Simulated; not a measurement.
# MgO (Periclase): what the settings do to the optical spectrum

Settings are changed, step by step, from a base run on MgO (Periclase). The cell comes from an older database entry, whose edges can differ from later determinations, mostly by under a per cent.

Calculated with an electronic-structure code; DFT, PBE, plane-wave PAW, default files, scalar-relativistic, independent-particle optical response without local fields.

The database entry behind the starting cell differs from later determinations by our own check (about 0.1 % long), so it need not match the best structure at ambient conditions.

## 1. Set-up

Symmetry: Fm-3m, No. 225, cubic system. Conventional cell: a = 4.217 Å, b = 4.217 Å, c = 4.217 Å, α = 90.00°, β = 90.00°, γ = 90.00°. Mg has 6 O at 2.11 Å nearest. Nearest to O lie 6 Mg at 2.11 Å. Farther neighbours and most contacts between anions are not listed.

As a file:

```cif
data_structure
_symmetry_space_group_name_H-M 'P 1'
_symmetry_Int_Tables_number 1
_cell_length_a 2.9819
_cell_length_b 2.9819
_cell_length_c 2.9819
_cell_angle_alpha 60.000
_cell_angle_beta 60.000
_cell_angle_gamma 60.000
_cell_volume 18.75
loop_
_atom_site_label
_atom_site_type_symbol
_atom_site_fract_x
_atom_site_fract_y
_atom_site_fract_z
_atom_site_occupancy
Mg1 Mg 0.00000 0.00000 0.00000 1
O2 O 0.50000 0.50000 0.50000 1
```

## 2. Spectrum

The spectrum is a sum over vertical transitions between filled and empty bands at the fixed density, so many empty bands are needed.

File input.yaml:

```yaml
crystal:
  lattice:
    - [0.0, 2.1085, 2.1085]
    - [2.1085, 0.0, 2.1085]
    - [2.1085, 2.1085, 0.0]
  atoms:
    - { symbol: Mg, position: [0.0, 0.0, 0.0] }
    - { symbol: O, position: [0.5, 0.5, 0.5] }
kpoints:
  mp_grid: { grid: [10, 10, 10] }
scf:
  occupations: { method: fixed }
hamiltonian:
  xc: pbe
  pseudopotentials: { kind: paw }
output:
  optics:
    e_range: [0, 14]
    de: 0.05
    sigma: 0.1
    nscf_kmesh: { grid: [10, 10, 10] }
    bands: { spectra_wanted_up_to: 14 }
```

Started as:

```console
$ dft run input.yaml --threads 4 --pin off --max-ram 8192MiB --backend cpu --events-out ev --progress --plain --runs-dir out
```

Numbers of over 12 decimals in the logs are rounded to 6 here.

Log:

```text
[...]
Crystal: 2 atoms, lattice volume = 18.748 Å³
Basis set: ecut = 420 eV, 339 PW (Γ)
Bands: 12, of which v1, the nominal top of the filled ones, is band 8 counted from 1 (7 counted from 0)
[...]
Space group: Fm-3m (ITA 225), of the structure as read, at distance tolerance 2.7e-5 Å
k-points: 47 of 1000
[...]
preconditioner: auto → none  [insulator: Δε(μ)=4.708 eV  Ē_g=18.500 eV  n_scr=8 (ndim 8)  ℏωp=24.3 eV  f_vac=0.000  ε∞_Penn≈2.7]
[...]
SCF 1 converged in 8 iterations: F = -2494.132804 eV  dr2 = 1.80e-13
[...]
SCF converged after 8 iterations
Free energy (F): -2494.132804 eV
[...]
Fermi energy:    8.091367 eV
[...]
(head of the table of spectra)
# eps_inf(xx yy zz) = 3.262495 3.262495 3.262495
# eps_inf_bands = all
# eps_inf_summed_bands(xx yy zz) = 3.148537 3.148537 3.148537
# eps_inf_completed(xx yy zz) = 3.262495 3.262495 3.262495
# k_sum = mesh_cells
# eps2_relative_error = 0.0007
# eps_inf_relative_error = 0.0047
# f_sum_n_eff(xx yy zz) = 6.049324 6.049324 6.049324 of n_electrons = 16.000000
# f_sum_n_eff_momentum_only(xx yy zz) = 5.325253 5.325253 5.325253
# n_bands = 16
# n_bands_set_by = photon_energy
# valid_up_to_ev = 23.921740
# evaluated_top_ev = 103.500000
# all_electron_strengths = true
# band_completion = completed
# lanczos_steps = 6
# wanted_up_to_ev = 14.000000
# change_inside_cells = 0.0003 (estimated)
```

Wall time 2.2 s (4 threads of Intel Xeon Platinum 8488C (Sapphire Rapids), shared host); peak memory 0.6 GiB; 7.2 s of CPU time.

Read-outs, printed or worked out from the files:

```
electronic dielectric constant ε∞, mean over x, y and z (by symmetry where fewer were run) : 3.262
absorption onset, first axis (α over 10⁴ cm⁻¹, or the direct gap if that lies higher)      : 4.709 eV
main peak of Im epsilon, first axis                                                        : 10.99 eV
least direct gap on the mesh                                                               : 4.709 eV
bands summed                                                                               : 16
spectra valid up to                                                                        : 23.92 eV
program's estimate of the k-sum error in Im epsilon                                        : 0.07 %
electrons in the f-sum                                                                     : 6.049
```

Table of Im ε, any direction by photon energy; read off at these points:

photon energy (eV), Im ε, any direction and a bar:
```
     4.50       0.00 
     5.00       0.51 ###
     5.50       0.79 ####
     6.00       0.96 #####
     6.50       1.10 ######
     7.00       1.25 ######
     7.50       1.44 #######
     8.00       1.80 #########
     8.50       3.16 ################
     8.65       3.73 ###################
     9.00       3.42 #################
     9.50       3.03 ###############
    10.00       2.78 ##############
    10.50       3.15 ################
    11.00       5.97 ##############################
    11.50       4.30 ######################
    12.00       3.24 ################
    12.50       2.87 ##############
    13.00       2.90 ###############
    13.50       1.84 #########
    14.00       2.70 ##############
```

The most distinct maxima of the Im ε, any direction lie at 8.65 and 11.00 eV, the highest at 11 eV. 

## 3. Scissors of 0.4 eV

A scissors shift moves all empty bands up rigidly, as a cheap stand-in for the quasiparticle correction.

input.yaml, as its differences from that of step 2:

```diff
@@ -20,2 +20,3 @@
     sigma: 0.1
+    scissors: 0.4
     nscf_kmesh: { grid: [10, 10, 10] }
```

Log:

```text
[...]
Crystal: 2 atoms, lattice volume = 18.748 Å³
Basis set: ecut = 420 eV, 339 PW (Γ)
Bands: 12, of which v1, the nominal top of the filled ones, is band 8 counted from 1 (7 counted from 0)
[...]
k-points: 47 of 1000
[...]
SCF 1 converged in 8 iterations: F = -2494.132804 eV  dr2 = 1.80e-13
[...]
SCF converged after 8 iterations
Free energy (F): -2494.132804 eV
[...]
Fermi energy:    8.091367 eV
[...]
(head of the table of spectra)
# eps_inf(xx yy zz) = 3.184888 3.184888 3.184888
# eps_inf_bands = all
# eps_inf_summed_bands(xx yy zz) = 3.071810 3.071810 3.071810
# eps_inf_completed(xx yy zz) = 3.184888 3.184888 3.184888
# k_sum = mesh_cells
# eps2_relative_error = 0.0007
# eps_inf_relative_error = 0.0048
# f_sum_n_eff(xx yy zz) = 6.049324 6.049324 6.049324 of n_electrons = 16.000000
# f_sum_n_eff_momentum_only(xx yy zz) = 5.325253 5.325253 5.325253
# n_bands = 16
# n_bands_set_by = photon_energy
# valid_up_to_ev = 24.321740
# evaluated_top_ev = 103.900000
# all_electron_strengths = true
# band_completion = completed
# lanczos_steps = 6
# wanted_up_to_ev = 14.000000
# change_inside_cells = 0.0003 (estimated)
```

Wall time 2.2 s (4 threads); peak memory 0.59 GiB.

Read-outs, printed or worked out from the files:

```
electronic dielectric constant ε∞, mean over x, y and z (by symmetry where fewer were run) : 3.185
absorption onset, first axis (α over 10⁴ cm⁻¹, or the direct gap if that lies higher)      : 5.109 eV
main peak of Im epsilon, first axis                                                        : 11.39 eV
least direct gap on the mesh                                                               : 5.109 eV
spectra valid up to                                                                        : 24.32 eV
```

The runs together. Im ε against photon energy; read off at these points:

```
photon energy (eV)  base run  scissors of 0.4 eV
              4.50    1.9e-4                   0
              5.00     0.512             0.00942
              5.50     0.788               0.585
              6.00     0.956               0.826
              6.50      1.10               0.986
              7.00      1.25                1.13
              7.50      1.44                1.28
              8.00      1.80                1.50
              8.50      3.16                1.91
              8.65      3.73                2.15
              9.00      3.42                3.67
              9.50      3.03                3.33
             10.00      2.78                2.97
             10.50      3.15                2.75
             11.00      5.97                3.73
             11.40      4.86                5.97
             11.50      4.30                5.89
             12.00      3.24                3.93
             12.50      2.87                3.16
             13.00      2.90                2.82
             13.50      1.84                2.79
             14.00      2.70                1.95
```

ε∞ goes from 3.26 to 3.18, the least direct gap goes from 4.71 to 5.11 eV, the onset goes from 4.71 to 5.11 eV and the main peak goes from 11.0 to 11.4 eV, at about the same cost.

## 4. Scissors of 0.8 eV

input.yaml, as its differences from that of step 3:

```diff
@@ -20,3 +20,3 @@
     sigma: 0.1
-    scissors: 0.4
+    scissors: 0.8
     nscf_kmesh: { grid: [10, 10, 10] }
```

Log:

```text
[...]
Crystal: 2 atoms, lattice volume = 18.748 Å³
Basis set: ecut = 420 eV, 339 PW (Γ)
Bands: 12, of which v1, the nominal top of the filled ones, is band 8 counted from 1 (7 counted from 0)
[...]
k-points: 47 of 1000
[...]
SCF 1 converged in 8 iterations: F = -2494.132804 eV  dr2 = 1.80e-13
[...]
SCF converged after 8 iterations
Free energy (F): -2494.132804 eV
[...]
Fermi energy:    8.091367 eV
[...]
(head of the table of spectra)
# eps_inf(xx yy zz) = 3.113233 3.113233 3.113233
# eps_inf_bands = all
# eps_inf_summed_bands(xx yy zz) = 3.001018 3.001018 3.001018
# eps_inf_completed(xx yy zz) = 3.113233 3.113233 3.113233
# k_sum = mesh_cells
# eps2_relative_error = 0.0007
# eps_inf_relative_error = 0.0048
# f_sum_n_eff(xx yy zz) = 6.049324 6.049324 6.049324 of n_electrons = 16.000000
# f_sum_n_eff_momentum_only(xx yy zz) = 5.325253 5.325253 5.325253
# n_bands = 16
# n_bands_set_by = photon_energy
# valid_up_to_ev = 24.721740
# evaluated_top_ev = 104.300000
# all_electron_strengths = true
# band_completion = completed
# lanczos_steps = 6
# wanted_up_to_ev = 14.000000
# change_inside_cells = 0.0003 (estimated)
```

Wall time 2.2 s (4 threads); peak memory 0.6 GiB.

Numbers from this step:

```
electronic dielectric constant ε∞, mean over x, y and z (by symmetry where fewer were run) : 3.113
absorption onset, first axis (α over 10⁴ cm⁻¹, or the direct gap if that lies higher)      : 5.509 eV
main peak of Im epsilon, first axis                                                        : 11.79 eV
least direct gap on the mesh                                                               : 5.509 eV
spectra valid up to                                                                        : 24.72 eV
```

The runs together. Table of Im ε by photon energy; read off at these points:

| photon energy (eV) | base run | scissors of 0.8 eV |
| --- | --- | --- |
| 4.500 | 1.9e-4 | 0 |
| 4.750 | 0.181 | 0 |
| 5.000 | 0.512 | 0 |
| 5.250 | 0.674 | 1.3e-5 |
| 5.500 | 0.788 | 0.0941 |
| 5.750 | 0.879 | 0.468 |
| 6.000 | 0.956 | 0.646 |
| 6.250 | 1.03 | 0.768 |
| 6.500 | 1.10 | 0.862 |
| 6.750 | 1.17 | 0.941 |
| 7.000 | 1.25 | 1.01 |
| 7.250 | 1.34 | 1.08 |
| 7.500 | 1.44 | 1.15 |
| 7.750 | 1.59 | 1.23 |
| 8.000 | 1.80 | 1.32 |
| 8.250 | 2.15 | 1.42 |
| 8.500 | 3.16 | 1.56 |
| 8.650 | 3.73 | 1.66 |
| 8.750 | 3.66 | 1.75 |
| 9.000 | 3.42 | 2.06 |
| 9.250 | 3.21 | 2.84 |
| 9.500 | 3.03 | 3.71 |
| 9.750 | 2.89 | 3.47 |
| 10.000 | 2.78 | 3.25 |
| 10.250 | 2.73 | 3.07 |
| 10.500 | 3.15 | 2.91 |
| 10.750 | 4.73 | 2.80 |
| 11.000 | 5.97 | 2.73 |
| 11.250 | 5.72 | 2.93 |
| 11.500 | 4.30 | 4.35 |
| 11.750 | 3.58 | 5.95 |
| 11.800 | 3.49 | 5.97 |
| 12.000 | 3.24 | 5.80 |
| 12.250 | 3.06 | 4.55 |
| 12.500 | 2.87 | 3.68 |
| 12.750 | 2.83 | 3.29 |
| 13.000 | 2.90 | 3.10 |
| 13.250 | 2.19 | 2.90 |
| 13.500 | 1.84 | 2.81 |
| 13.750 | 2.18 | 2.90 |
| 14.000 | 2.70 | 2.41 |

ε∞ goes from 3.26 to 3.11, the least direct gap goes from 4.71 to 5.51 eV, the onset goes from 4.71 to 5.51 eV and the main peak goes from 11.0 to 11.8 eV, at about the same cost.

## 5. Scissors of 1.2 eV

input.yaml, as its differences from that of step 4:

```diff
@@ -20,3 +20,3 @@
     sigma: 0.1
-    scissors: 0.8
+    scissors: 1.2
     nscf_kmesh: { grid: [10, 10, 10] }
```

Log:

```text
[...]
Crystal: 2 atoms, lattice volume = 18.748 Å³
Basis set: ecut = 420 eV, 339 PW (Γ)
Bands: 12, of which v1, the nominal top of the filled ones, is band 8 counted from 1 (7 counted from 0)
[...]
k-points: 47 of 1000
[...]
SCF 1 converged in 8 iterations: F = -2494.132804 eV  dr2 = 1.80e-13
[...]
SCF converged after 8 iterations
Free energy (F): -2494.132804 eV
[...]
Fermi energy:    8.091367 eV
[...]
(head of the table of spectra)
# eps_inf(xx yy zz) = 3.047864 3.047864 3.047864
# eps_inf_bands = all
# eps_inf_summed_bands(xx yy zz) = 2.918806 2.918806 2.918806
# eps_inf_completed(xx yy zz) = 3.047864 3.047864 3.047864
# k_sum = mesh_cells
# eps2_relative_error = 0.0007
# eps_inf_relative_error = 0.0054
# f_sum_n_eff(xx yy zz) = 5.628987 5.628987 5.628987 of n_electrons = 16.000000
# f_sum_n_eff_momentum_only(xx yy zz) = 5.158822 5.158822 5.158822
# n_bands = 15
# n_bands_set_by = photon_energy
# valid_up_to_ev = 21.972777
# evaluated_top_ev = 102.200000
# all_electron_strengths = true
# band_completion = completed
# lanczos_steps = 6
# wanted_up_to_ev = 14.000000
# change_inside_cells = 0.0002 (estimated)
```

Wall time 2.1 s (4 threads); peak memory 0.61 GiB; 7 s of CPU time.

Read-outs, printed or worked out from the files:

| Item | Value |
| --- | --- |
| electronic dielectric constant ε∞, mean over x, y and z (by symmetry where fewer were run) | 3.048 |
| absorption onset, first axis (α over 10⁴ cm⁻¹, or the direct gap if that lies higher) | 5.909 eV |
| main peak of Im epsilon, first axis | 12.19 eV |
| least direct gap on the mesh | 5.909 eV |
| bands summed | 15 |
| spectra valid up to | 21.97 eV |
| electrons in the f-sum | 5.629 |

The runs together. The Im ε by photon energy; read off at these points:

```
photon energy (eV)  base run  scissors of 1.2 eV
             4.500    1.9e-4                   0
             4.750     0.181                   0
             5.000     0.512                   0
             5.250     0.674                   0
             5.500     0.788                   0
             5.750     0.879             0.00165
             6.000     0.956               0.274
             6.250      1.03               0.551
             6.500      1.10               0.699
             6.750      1.17               0.807
             7.000      1.25               0.894
             7.250      1.34               0.971
             7.500      1.44                1.04
             7.750      1.59                1.11
             8.000      1.80                1.18
             8.250      2.15                1.26
             8.500      3.16                1.36
             8.650      3.73                1.42
             8.750      3.66                1.47
             9.000      3.42                1.62
             9.250      3.21                1.85
             9.500      3.03                2.26
             9.750      2.89                3.47
            10.000      2.78                3.61
            10.250      2.73                3.38
            10.500      3.15                3.17
            10.750      4.73                3.00
            11.000      5.97                2.86
            11.250      5.72                2.77
            11.500      4.30                2.73
            11.750      3.58                3.44
            12.000      3.24                5.15
            12.200      3.10                5.97
            12.250      3.06                5.94
            12.500      2.87                5.53
            12.750      2.83                4.10
            13.000      2.90                3.49
            13.250      2.19                3.20
            13.500      1.84                3.02
            13.750      2.18                2.84
            14.000      2.70                2.87
```

ε∞ goes from 3.26 to 3.05, the least direct gap goes from 4.71 to 5.91 eV, the onset goes from 4.71 to 5.91 eV and the main peak goes from 11.0 to 12.2 eV, at about the same cost.

[end of part 1 of 2]

[Logs are printed without paths, hosts, clocks, repeated set-up lines and the standing remarks that a program may print on its own settings, such as how far it seeks lower states.]

[Hosts, paths, dates, database ids (printed as entryN), source tags and the programs' standing remarks are cut or masked in the printed files.]
